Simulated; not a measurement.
# AlP (F-43m): energy less the reference against strain, fitted and tested on a withheld row

The database entry behind the starting cell differs from later determinations by our own check (0.1 to 0.3 % short, probably kX units), so it need not match the best structure at ambient conditions.

System: AlP (F-43m), 1 Al and 1 P in the cell. From the study “AlP (F-43m) under biaxial strain in the (001) plane”.

Method: DFT LDA, scalar-relativistic, plane waves, PAW; PAW set soft_1. Settings shared by all rows: cutoff 420 eV. The PAW files were made for PBE; the program adapts parts of them to the functional of the run, but their partial waves stay those of PBE, an approximation that was not tested in this session. Only the zone centre was solved, so an instability at another wavevector cannot show here.

Stress is positive in compression; energies are extrapolated to zero smearing, and E0 is that at rest; the axis is the normal of the plane; the edges not held and the atoms are relaxed in each cell.

Results; the value marked ? is withheld:

```csv
strain (%),energy less the reference (meV/atom)
-4,28.25
-3,?
-2,6.77
-1,1.66
0,0.00
1,1.59
2,6.23
3,13.72
4,23.87
```

**Question.** Fit the rows given and predict the energy less the reference at strain = -3 %.

**Law.** Counted from rest, the energy starts with the square of the strain, and a cubic term holds the first anharmonic part. In symbols, E = c2 x² + c3 x³, x in %, with energy less the reference in meV/atom.

**Fit.** Least squares on 7 rows gives c2 = 1.6283 and c3 = -0.034246.

```csv
strain (%),computed,fit,computed − fit
-4,28.25,28.245,0.005
-2,6.77,6.787,-0.017
-1,1.66,1.663,-0.003
1,1.59,1.594,-0.004
2,6.23,6.239,-0.009
3,13.72,13.730,-0.010
4,23.87,23.861,0.009
```

The cubic term is negative, so stretching costs less than compression of the same size.

**Prediction.** At strain = -3 % the law predicts 15.579 meV/atom. The computed value is 15.56 meV/atom, 0.019 below the prediction. The row lies between fitted rows, so this is an interpolation. The miss is 2.1 times the rms residual of the fit, 0.009.

Wall times in the study that this comes from, which may hold more runs than are used here (LDA, AlP, 2 atoms, cutoff 420 eV), all on 4 threads of Intel Xeon Platinum 8488C (Sapphire Rapids), shared host:

| run | k-mesh | runs | wall time |
| --- | --- | --- | --- |
| cell relaxation | 8×8×8 | 1 | 1.4 s |
| cell relaxation | 12×12×12 | 9 | 1.3 to 6.7 s each |
| DFPT phonons | 12×12×12 | 9 | 11 to 38 s each |

[Logs are printed without paths, hosts, clocks, repeated set-up lines and the standing remarks that a program may print on its own settings, such as how far it seeks lower states.]

[Hosts, paths, dates, database ids (printed as entryN), source tags and the programs' standing remarks are cut or masked in the printed files.]
